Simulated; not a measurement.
# Collinear magnetic orders of CeCoSi

Aim: find out whether CeCoSi carries moments, and which collinear order costs least.

Method: PBE with U = 6 eV on Ce f; plane-wave spin-polarised DFT, collinear, default PAW files, self-consistent single point.

**Measured values to reproduce.**

“Unusual Nonmagnetic Ordered State in CeCoSi Revealed by 59Co-NMR and NQR Measurements” (2021, arxiv:2101.06830) quotes from earlier work for CeCoSi, tetragonal CeFeSi-type (bulk crystal): moment (ordered Ce moment in the AFM state) about 0.37 ± 0.06 μB [Literature neutron value quoted in the introduction].

Most raw output is cut from this account.

In doubt: a part-filled 4f shell, where there is one, can sit in one of many states (steps 2, 3, 4, 5), so energies may not be the lowest and differences between runs may mislead; warnings of the run leave room for a lower electronic state (steps 3, 5), so energies may not be the lowest and differences between runs may mislead.

### Step 1. Set-up

The structure is tetragonal, space group P4/nmm (No. 129). Conventional cell: a = 4.024 Å, b = 4.024 Å, c = 6.843 Å, α = 90.00°, β = 90.00°, γ = 90.00°. Nearest to Ce lie 4 Co at 2.96 Å and 6 Si at 3.02 to 3.52 Å. Nearest to Co lie 4 Si at 2.32 Å and 4 Co at 2.85 Å and 4 Ce at 2.96 Å. Si has 4 Co at 2.32 Å and 6 Ce at 3.02 to 3.52 Å nearest. Farther neighbours are not listed.

### Step 2. Start 1: ferro ++++

The density is converged from the given moments; the state reached depends on that start.

All moments start parallel, the simplest order.

input.yaml

```yaml
crystal:
  lattice:
    - [4.0243324, 0.0, 0.0]
    - [0.0, 4.0243324, 0.0]
    - [0.0, 0.0, 6.84343153]
  atoms:
    - { symbol: Ce, position: [0.0, 0.5, 0.31676804], spin: 1.0 }
    - { symbol: Ce, position: [0.5, 0.0, 0.68323196], spin: 1.0 }
    - { symbol: Co, position: [0.0, 0.0, 0.0], spin: 2.0 }
    - { symbol: Co, position: [0.5, 0.5, 0.0], spin: 2.0 }
    - { symbol: Si, position: [0.0, 0.5, 0.83063469] }
    - { symbol: Si, position: [0.5, 0.0, 0.16936531] }
magnetization:
  spin_polarized: true
kpoints:
  mp_grid: { grid: [10, 10, 6] }
hamiltonian:
  xc: pbe
  hubbard: { sites: [{ species: Ce, l: f, u_eff: 6.0 }] }
scf:
  occupations: { method: fermi_dirac, width: 0.1 }
checkpoint:
  write: ground.run
  compress: false
  write_wavefunctions: false
  write_every: 100000
```

Launch:

```sh
dft run input.yaml --threads 4 --pin off --max-ram 8192MiB --backend cpu --events-out ev --progress --plain --runs-dir out
```

Run time: 2.3 min. Hardware: 4 threads of Arm Neoverse V2, shared host; peak memory 1.6 GiB; 8.7 min of CPU time.

Site moment by atom:

```csv
atom,site moment (μB)
Ce1,0.971
Ce2,0.971
Co3,0.414
Co4,0.331
Si5,-0.012
Si6,-0.012
```

The run ends ferromagnetic, with moments up to 0.971 μB.

### Step 3. Start 2: antiferro +−+−

Now an order with opposed moments, at the same cutoff and smearing.

To compare like with like, the orbital state of the lowest run so far is carried over.

input.yaml

```yaml
crystal:
  lattice:
    - [4.0243324, 0.0, 0.0]
    - [0.0, 4.0243324, 0.0]
    - [0.0, 0.0, 6.84343153]
  atoms:
    - { symbol: Ce, position: [0.0, 0.5, 0.31676804], spin: 1.0 }
    - { symbol: Ce, position: [0.5, 0.0, 0.68323196], spin: -1.0 }
    - { symbol: Co, position: [0.0, 0.0, 0.0], spin: 2.0 }
    - { symbol: Co, position: [0.5, 0.5, 0.0], spin: -2.0 }
    - { symbol: Si, position: [0.0, 0.5, 0.83063469] }
    - { symbol: Si, position: [0.5, 0.0, 0.16936531] }
magnetization:
  spin_polarized: true
kpoints:
  mp_grid: { grid: [10, 10, 6] }
hamiltonian:
  xc: pbe
  hubbard:
    occupation_matrices:
      a0_more:
        matrix:
          - [0.0063, 0.0, 0.0, -0.0001, 0.0, 0.0, 0.0]
          - [0.0, 0.6157, 0.0, 0.0, 0.0, 0.4759, 0.0]
          - [0.0, 0.0, 0.006, 0.0, 0.0, 0.0, -0.0007]
          - [-0.0001, 0.0, 0.0, 0.0059, 0.0, 0.0, 0.0]
          - [0.0, 0.0, 0.0, 0.0, 0.0057, 0.0, 0.0]
          - [0.0, 0.4759, 0.0, 0.0, 0.0, 0.376, 0.0]
          - [0.0, 0.0, -0.0007, 0.0, 0.0, 0.0, 0.0051]
      a0_less:
        matrix:
          - [0.0064, 0.0, 0.0, 0.0001, 0.0, 0.0, 0.0]
          - [0.0, 0.0052, 0.0, 0.0, 0.0, -0.0001, 0.0]
          - [0.0, 0.0, 0.0059, 0.0, 0.0, 0.0, -0.0004]
          - [0.0001, 0.0, 0.0, 0.0051, 0.0, 0.0, 0.0]
          - [0.0, 0.0, 0.0, 0.0, 0.006, 0.0, 0.0]
          - [0.0, -0.0001, 0.0, 0.0, 0.0, 0.0048, 0.0]
          - [0.0, 0.0, -0.0004, 0.0, 0.0, 0.0, 0.005]
      a1_more:
        matrix:
          - [0.0063, 0.0, 0.0, 0.0001, 0.0, 0.0, 0.0]
          - [0.0, 0.006, 0.0, 0.0, 0.0, 0.0007, 0.0]
          - [0.0, 0.0, 0.6157, 0.0, 0.0, 0.0, -0.4759]
          - [0.0001, 0.0, 0.0, 0.0059, 0.0, 0.0, 0.0]
          - [0.0, 0.0, 0.0, 0.0, 0.0057, 0.0, 0.0]
          - [0.0, 0.0007, 0.0, 0.0, 0.0, 0.0051, 0.0]
          - [0.0, 0.0, -0.4759, 0.0, 0.0, 0.0, 0.376]
      a1_less:
        matrix:
          - [0.0064, 0.0, 0.0, -0.0001, 0.0, 0.0, 0.0]
          - [0.0, 0.0059, 0.0, 0.0, 0.0, 0.0004, 0.0]
          - [0.0, 0.0, 0.0052, 0.0, 0.0, 0.0, 0.0001]
          - [-0.0001, 0.0, 0.0, 0.0051, 0.0, 0.0, 0.0]
          - [0.0, 0.0, 0.0, 0.0, 0.006, 0.0, 0.0]
          - [0.0, 0.0004, 0.0, 0.0, 0.0, 0.005, 0.0]
          - [0.0, 0.0, 0.0001, 0.0, 0.0, 0.0, 0.0048]
    sites:
      - { site: 0, l: f, u_eff: 6.0, starting_ns: [{ spin: up, occupation_matrix: a0_more }, { spin: down, occupation_matrix: a0_less }] }
      - { site: 1, l: f, u_eff: 6.0, starting_ns: [{ spin: up, occupation_matrix: a1_less }, { spin: down, occupation_matrix: a1_more }] }
scf:
  occupations: { method: fermi_dirac, width: 0.1 }
  lower_state_search: "off"
checkpoint:
  write: ground.run
  compress: false
  write_wavefunctions: false
  write_every: 100000
```

It took 2.5 min on 4 threads; peak memory 1.6 GiB.

Site moment by atom:

```csv
atom,site moment (μB)
Ce1,0.978
Ce2,-0.978
Co3,0.000
Co4,0.000
Si5,0.002
Si6,-0.002
```

The run ends antiferromagnetic, with moments up to 0.978 μB; some typed moments fell under 0.15 μB, 3.75 meV an atom above the first run in free energy.

### Step 4. Run 3 (antiferro q=(0,0,1/2) +−+−+−+−)

Wavevectors q are in fractions of the reciprocal vectors of the first cell as typed.

The shells start from the occupation matrices of the lowest run so far, in the hope that the orders share one orbital state.

The cell is doubled to 12 atoms to hold this order.

Changes to input.yaml since step 3:

```diff
@@ -4,10 +4,16 @@
     - [0.0, 4.0243324, 0.0]
-    - [0.0, 0.0, 6.84343153]
+    - [0.0, 0.0, 13.68686306]
   atoms:
-    - { symbol: Ce, position: [0.0, 0.5, 0.31676804], spin: 1.0 }
-    - { symbol: Ce, position: [0.5, 0.0, 0.68323196], spin: -1.0 }
+    - { symbol: Ce, position: [0.0, 0.5, 0.15838402], spin: 1.0 }
+    - { symbol: Ce, position: [0.0, 0.5, 0.65838402], spin: -1.0 }
+    - { symbol: Ce, position: [0.5, 0.0, 0.34161598], spin: 1.0 }
+    - { symbol: Ce, position: [0.5, 0.0, 0.84161598], spin: -1.0 }
     - { symbol: Co, position: [0.0, 0.0, 0.0], spin: 2.0 }
-    - { symbol: Co, position: [0.5, 0.5, 0.0], spin: -2.0 }
-    - { symbol: Si, position: [0.0, 0.5, 0.83063469] }
-    - { symbol: Si, position: [0.5, 0.0, 0.16936531] }
+    - { symbol: Co, position: [0.0, 0.0, 0.5], spin: -2.0 }
+    - { symbol: Co, position: [0.5, 0.5, 0.0], spin: 2.0 }
+    - { symbol: Co, position: [0.5, 0.5, 0.5], spin: -2.0 }
+    - { symbol: Si, position: [0.0, 0.5, 0.415317345] }
+    - { symbol: Si, position: [0.0, 0.5, 0.915317345] }
+    - { symbol: Si, position: [0.5, 0.0, 0.084682655] }
+    - { symbol: Si, position: [0.5, 0.0, 0.584682655] }
 magnetization:
@@ -15,3 +21,3 @@
 kpoints:
-  mp_grid: { grid: [10, 10, 6] }
+  mp_grid: { grid: [10, 10, 3] }
 hamiltonian:
@@ -58,3 +64,5 @@
       - { site: 0, l: f, u_eff: 6.0, starting_ns: [{ spin: up, occupation_matrix: a0_more }, { spin: down, occupation_matrix: a0_less }] }
-      - { site: 1, l: f, u_eff: 6.0, starting_ns: [{ spin: up, occupation_matrix: a1_less }, { spin: down, occupation_matrix: a1_more }] }
+      - { site: 1, l: f, u_eff: 6.0, starting_ns: [{ spin: up, occupation_matrix: a0_less }, { spin: down, occupation_matrix: a0_more }] }
+      - { site: 2, l: f, u_eff: 6.0, starting_ns: [{ spin: up, occupation_matrix: a1_more }, { spin: down, occupation_matrix: a1_less }] }
+      - { site: 3, l: f, u_eff: 6.0, starting_ns: [{ spin: up, occupation_matrix: a1_less }, { spin: down, occupation_matrix: a1_more }] }
 scf:
```

It took 2.7 min on 4 threads; peak memory 2.6 GiB.

Site moment by atom:

```csv
atom,site moment (μB)
Ce1,0.978
Ce2,-0.978
Ce3,0.994
Ce4,-0.994
Co5,0.392
Co6,-0.392
Co7,0.396
Co8,-0.396
Si9,0.001
Si10,-0.001
Si11,-0.012
Si12,0.012
```

The run ends antiferromagnetic, with moments up to 0.994 μB, 0.294 meV an atom above the first run in free energy.

### Step 5. Order 4, typed as antiferro q=(0,0,1/2) +−−++−−+

A self-consistent run from these starting moments shows which magnetic state they lead to.

The shells start from the occupation matrices of the lowest run so far, in the hope that the orders share one orbital state.

The cell is doubled to 12 atoms to hold this order.

Changes to input.yaml since step 4:

```diff
@@ -8,8 +8,8 @@
     - { symbol: Ce, position: [0.0, 0.5, 0.65838402], spin: -1.0 }
-    - { symbol: Ce, position: [0.5, 0.0, 0.34161598], spin: 1.0 }
-    - { symbol: Ce, position: [0.5, 0.0, 0.84161598], spin: -1.0 }
+    - { symbol: Ce, position: [0.5, 0.0, 0.34161598], spin: -1.0 }
+    - { symbol: Ce, position: [0.5, 0.0, 0.84161598], spin: 1.0 }
     - { symbol: Co, position: [0.0, 0.0, 0.0], spin: 2.0 }
     - { symbol: Co, position: [0.0, 0.0, 0.5], spin: -2.0 }
-    - { symbol: Co, position: [0.5, 0.5, 0.0], spin: 2.0 }
-    - { symbol: Co, position: [0.5, 0.5, 0.5], spin: -2.0 }
+    - { symbol: Co, position: [0.5, 0.5, 0.0], spin: -2.0 }
+    - { symbol: Co, position: [0.5, 0.5, 0.5], spin: 2.0 }
     - { symbol: Si, position: [0.0, 0.5, 0.415317345] }
@@ -65,4 +65,4 @@
       - { site: 1, l: f, u_eff: 6.0, starting_ns: [{ spin: up, occupation_matrix: a0_less }, { spin: down, occupation_matrix: a0_more }] }
-      - { site: 2, l: f, u_eff: 6.0, starting_ns: [{ spin: up, occupation_matrix: a1_more }, { spin: down, occupation_matrix: a1_less }] }
-      - { site: 3, l: f, u_eff: 6.0, starting_ns: [{ spin: up, occupation_matrix: a1_less }, { spin: down, occupation_matrix: a1_more }] }
+      - { site: 2, l: f, u_eff: 6.0, starting_ns: [{ spin: up, occupation_matrix: a1_less }, { spin: down, occupation_matrix: a1_more }] }
+      - { site: 3, l: f, u_eff: 6.0, starting_ns: [{ spin: up, occupation_matrix: a1_more }, { spin: down, occupation_matrix: a1_less }] }
 scf:
```

Wall time 1.7 min (4 threads); peak memory 1.8 GiB; 6.7 min of CPU time.

The run ends antiferromagnetic, with moments up to 0.975 μB; some typed moments fell under 0.15 μB, 3.71 meV an atom above the first run in free energy.

### Step 6. Run 5 (antiferro q=(1/2,1/2,0) +−+−+−+−)

The shells start from the occupation matrices of the lowest run so far, in the hope that the orders share one orbital state.

The cell is doubled to 12 atoms to hold this order.

This run holds the same structure in another cell (a 4.024 → 8.049 Å, b 4.024 → 5.691 Å, c 13.687 → 6.843 Å, γ 90.0 → 45.0°).

Changes to input.yaml since step 5:

```diff
@@ -2,18 +2,18 @@
   lattice:
-    - [4.0243324, 0.0, 0.0]
-    - [0.0, 4.0243324, 0.0]
-    - [0.0, 0.0, 13.68686306]
+    - [8.0486648, 0.0, 0.0]
+    - [4.0243324, 4.0243324, 0.0]
+    - [0.0, 0.0, 6.84343153]
   atoms:
-    - { symbol: Ce, position: [0.0, 0.5, 0.15838402], spin: 1.0 }
-    - { symbol: Ce, position: [0.0, 0.5, 0.65838402], spin: -1.0 }
-    - { symbol: Ce, position: [0.5, 0.0, 0.34161598], spin: -1.0 }
-    - { symbol: Ce, position: [0.5, 0.0, 0.84161598], spin: 1.0 }
+    - { symbol: Ce, position: [0.75, 0.5, 0.31676804], spin: 1.0 }
+    - { symbol: Ce, position: [0.25, 0.5, 0.31676804], spin: -1.0 }
+    - { symbol: Ce, position: [0.25, 0.0, 0.68323196], spin: 1.0 }
+    - { symbol: Ce, position: [0.75, 0.0, 0.68323196], spin: -1.0 }
     - { symbol: Co, position: [0.0, 0.0, 0.0], spin: 2.0 }
-    - { symbol: Co, position: [0.0, 0.0, 0.5], spin: -2.0 }
+    - { symbol: Co, position: [0.5, 0.0, 0.0], spin: -2.0 }
+    - { symbol: Co, position: [0.0, 0.5, 0.0], spin: 2.0 }
     - { symbol: Co, position: [0.5, 0.5, 0.0], spin: -2.0 }
-    - { symbol: Co, position: [0.5, 0.5, 0.5], spin: 2.0 }
-    - { symbol: Si, position: [0.0, 0.5, 0.415317345] }
-    - { symbol: Si, position: [0.0, 0.5, 0.915317345] }
-    - { symbol: Si, position: [0.5, 0.0, 0.084682655] }
-    - { symbol: Si, position: [0.5, 0.0, 0.584682655] }
+    - { symbol: Si, position: [0.75, 0.5, 0.83063469] }
+    - { symbol: Si, position: [0.25, 0.5, 0.83063469] }
+    - { symbol: Si, position: [0.25, 0.0, 0.16936531] }
+    - { symbol: Si, position: [0.75, 0.0, 0.16936531] }
 magnetization:
@@ -21,3 +21,3 @@
 kpoints:
-  mp_grid: { grid: [10, 10, 3] }
+  mp_grid: { grid: [5, 10, 6] }
 hamiltonian:
@@ -65,4 +65,4 @@
       - { site: 1, l: f, u_eff: 6.0, starting_ns: [{ spin: up, occupation_matrix: a0_less }, { spin: down, occupation_matrix: a0_more }] }
-      - { site: 2, l: f, u_eff: 6.0, starting_ns: [{ spin: up, occupation_matrix: a1_less }, { spin: down, occupation_matrix: a1_more }] }
-      - { site: 3, l: f, u_eff: 6.0, starting_ns: [{ spin: up, occupation_matrix: a1_more }, { spin: down, occupation_matrix: a1_less }] }
+      - { site: 2, l: f, u_eff: 6.0, starting_ns: [{ spin: up, occupation_matrix: a1_more }, { spin: down, occupation_matrix: a1_less }] }
+      - { site: 3, l: f, u_eff: 6.0, starting_ns: [{ spin: up, occupation_matrix: a1_less }, { spin: down, occupation_matrix: a1_more }] }
 scf:
```

It took 4.2 min on 4 threads; peak memory 3 GiB.

Residual by cycle:

cycle, log10 residual and a bar from the least value:
```
        1        2.1 ##############################
        5       -0.6 #####################
        9       -1.5 ##################
       12       -0.5 #####################
       16       -3.5 ###########
       20       -3.7 ##########
       24       -5.7 ####
       28       -4.2 #########
       32       -6.8 
       35       -6.6 #
       39       -6.1 ##
       43       -5.2 #####
```

The run was cut off at its time limit.

After 43 cycles the residual stands at 6.2e-6.

The program's message: “Error: SIGTERM received: cancelled by the caller after 43 completed SCF iterations”

### Step 7. Start 6: antiferro q=(0,1/2,1/2) +−+−+−−+

The shells start from the occupation matrices of the lowest run so far, in the hope that the orders share one orbital state.

This order needs a doubled cell of 12 atoms.

This run holds the same structure in another cell (b 4.024 → 8.049 Å, c 13.687 → 7.939 Å, α 90.0 → 59.5°).

input.yaml, the sections that differ from step 6:

```yaml
crystal:
  lattice:
    - [4.0243324, 0.0, 0.0]
    - [0.0, 8.0486648, 0.0]
    - [0.0, 4.0243324, 6.84343153]
  atoms:
    - { symbol: Ce, position: [0.0, 0.09161598, 0.31676804], spin: 1.0 }
    - { symbol: Ce, position: [0.0, 0.59161598, 0.31676804], spin: -1.0 }
    - { symbol: Ce, position: [0.5, 0.65838402, 0.68323196], spin: 1.0 }
    - { symbol: Ce, position: [0.5, 0.15838402, 0.68323196], spin: -1.0 }
    - { symbol: Co, position: [0.0, 0.0, 0.0], spin: 2.0 }
    - { symbol: Co, position: [0.0, 0.5, 0.0], spin: -2.0 }
    - { symbol: Co, position: [0.5, 0.25, 0.0], spin: -2.0 }
    - { symbol: Co, position: [0.5, 0.75, 0.0], spin: 2.0 }
    - { symbol: Si, position: [0.0, 0.834682655, 0.83063469] }
    - { symbol: Si, position: [0.0, 0.334682655, 0.83063469] }
    - { symbol: Si, position: [0.5, 0.915317345, 0.16936531] }
    - { symbol: Si, position: [0.5, 0.415317345, 0.16936531] }
kpoints:
  mp_grid: { grid: [9, 6, 6] }
# magnetization, hamiltonian, scf, checkpoint: as in step 6
```

Wall time 4.3 min (4 threads); peak memory 3.1 GiB.

The run was cut off at the time limit after its SCF loop had closed; no result of it is taken.

### Step 8. The states side by side

Lowest of the starts tried; no proof of the ground state; «order kept» is no where a typed moment turned over or fell under 0.15 μB. Ranking, by row:

```csv
typed order,final state,order kept,energy over the lowest (meV an atom),energy (meV a magnetic atom),largest moment (μB),net moment (μB a cell),atoms
ferro ++++,ferromagnetic,yes,0,0,0.971,2.739,6
"antiferro q=(0,0,1/2) +-+-+-+-",antiferromagnetic,yes,0.294,0.441,0.994,0,12
"antiferro q=(0,0,1/2) +--++--+",antiferromagnetic,no,3.715,5.572,0.975,0,12
antiferro +-+-,antiferromagnetic,no,3.746,5.618,0.978,0,6
```

### Step 9. Results

```yaml
lowest_state_found: ferromagnetic (typed ferro ++++)
largest_site_moment_in_that_state: 0.971 μB
net_moment_a_cell_in_that_state: 2.74 μB
next_state: antiferromagnetic, 0.441 meV a magnetic atom higher
```

**Reading.** Of the runs that finished, the ferromagnetic state from the start «ferro ++++» lies lowest, with moments up to 0.971 μB, 0.44 meV a magnetic atom below the next, an antiferromagnetic state. The two lowest states lie so close that the mesh, the functional or spin–orbit coupling could swap them. 2 of 4 starts lost or turned typed moments, so their energies belong to the state reached, not the one typed. Not in the ranking, since the run did not finish: «antiferro q=(1/2,1/2,0) +−+−+−+−» and «antiferro q=(0,1/2,1/2) +−+−+−−+». These are free energies at a smearing of 0.1 eV; extrapolated to zero width the step to the next state is 0.525 meV a magnetic atom.

To bear in mind: Only free energies at a smearing of 0.1 eV are compared; with states at the Fermi level the differences shift at zero width. Only 4 distinct collinear end states were compared; further patterns, canted and longer-period orders are not in the ranking. Computed site moments are spin alone, inside a sphere; measured ones hold the orbital part as well. The cell is a computed entry of a database, at its computed volume; whether it is the phase that this substance takes at low temperature was not checked, so the results belong to this structure alone. Compounds of Ce, Sm and Yb can be of mixed valence; a U then imposes a local moment that the real crystal need not have. Open f shells have many stationary orbital fillings and no spin–orbit coupling acts here, so the state need not be the lowest and spin-only moments miss the orbital part.

Computed beside measured:

| quantity | measured | PBE with U = 6 eV on Ce f |
| --- | --- | --- |
| moment (Ce) (μB) | 0.37 | 0.97 (+162.3 %) |

Measured values from arxiv:2101.06830 (2021).

How well it matches: The moment is off by +162.3 %. No cell relaxation is part of this session.

[Logs and program files are shortened in this print: banners, set-up blocks, solver, clock and traceback lines can be left out without a mark of their own.]

[Logs are printed without paths, hosts, clocks, repeated set-up lines and the standing remarks that a program may print on its own settings, such as how far it seeks lower states.]

[Hosts, paths, dates, database ids (printed as entryN), source tags and the programs' standing remarks are cut or masked in the printed files.]

[Where a cell is said to come from a database of computed structures, the database is the Materials Project.]
